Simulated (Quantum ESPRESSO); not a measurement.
Consider KMgH3, space group Pm-3m.

```
K Mg H
1.0
     3.91390    0.00000    0.00000
     0.00000    3.91390    0.00000
     0.00000    0.00000    3.91390
K Mg H
1 1 3
Direct
  0.00000 0.00000 0.00000
  0.50000 0.50000 0.50000
  0.00000 0.50000 0.50000
  0.50000 0.00000 0.50000
  0.50000 0.50000 0.00000
```

Level of theory: DFT LDA, scalar-relativistic, plane waves, PseudoDojo norm-conserving pseudopotentials, in Quantum ESPRESSO 7.5. Run with cutoff 92 Ry, 8×8×8 k-mesh, fixed occupations, acoustic sum rule “simple”.

Degenerate modes summed, no LO-TO term.

**Question.** Predict the infrared spectrum.

5 atoms give 12 optical modes at Γ; symmetry groups them and decides which can show, and 2 distinct lines are stronger than 1 % of the strongest. The crystal has an inversion centre, so only odd (u) modes absorb infrared light. The infrared spectrum is led by the line at 595 cm⁻¹ (T1u), followed by 1271 (T1u).

Lines of the infrared spectrum (strongest = 100):

| position (cm⁻¹) | lines merged | label | IR intensity, relative |
| --- | --- | --- | --- |
| 196 | 3 | T1u | 0.3 |
| 595 | 3 | T1u | 100 |
| 638 | 3 | T2u | 0.0 |
| 1271 | 3 | T1u | 42 |

Measured cost of this study's runs, whether or not they are used above (LDA, KMgH3, 5 atoms, k-mesh 8×8×8, cutoff 92 Ry), on shared hosts:

| program | run | hardware | wall time |
| --- | --- | --- | --- |
| Quantum ESPRESSO's pw.x | SCF | 4 MPI ranks of Intel Xeon at 2.70GHz | 16 s |
| Quantum ESPRESSO's ph.x | phonons by linear response | 4 MPI ranks of Intel Xeon at 2.70GHz | 8.8 min |
| Quantum ESPRESSO's dynmat.x | zone-centre modes, IR and Raman | 1 thread of Intel Xeon at 2.70GHz | 0.73 s |

Each time is that of one step. Some steps read the files of earlier runs, which need not all be listed here.

[Host names and launcher messages were left out of these logs when they were recorded.]

[Logs are printed without paths, hosts, clocks, repeated set-up lines and the standing remarks that a program may print on its own settings, such as how far it seeks lower states.]

[Hosts, paths, dates, database ids (printed as entryN), source tags and the programs' standing remarks are cut or masked in the printed files.]
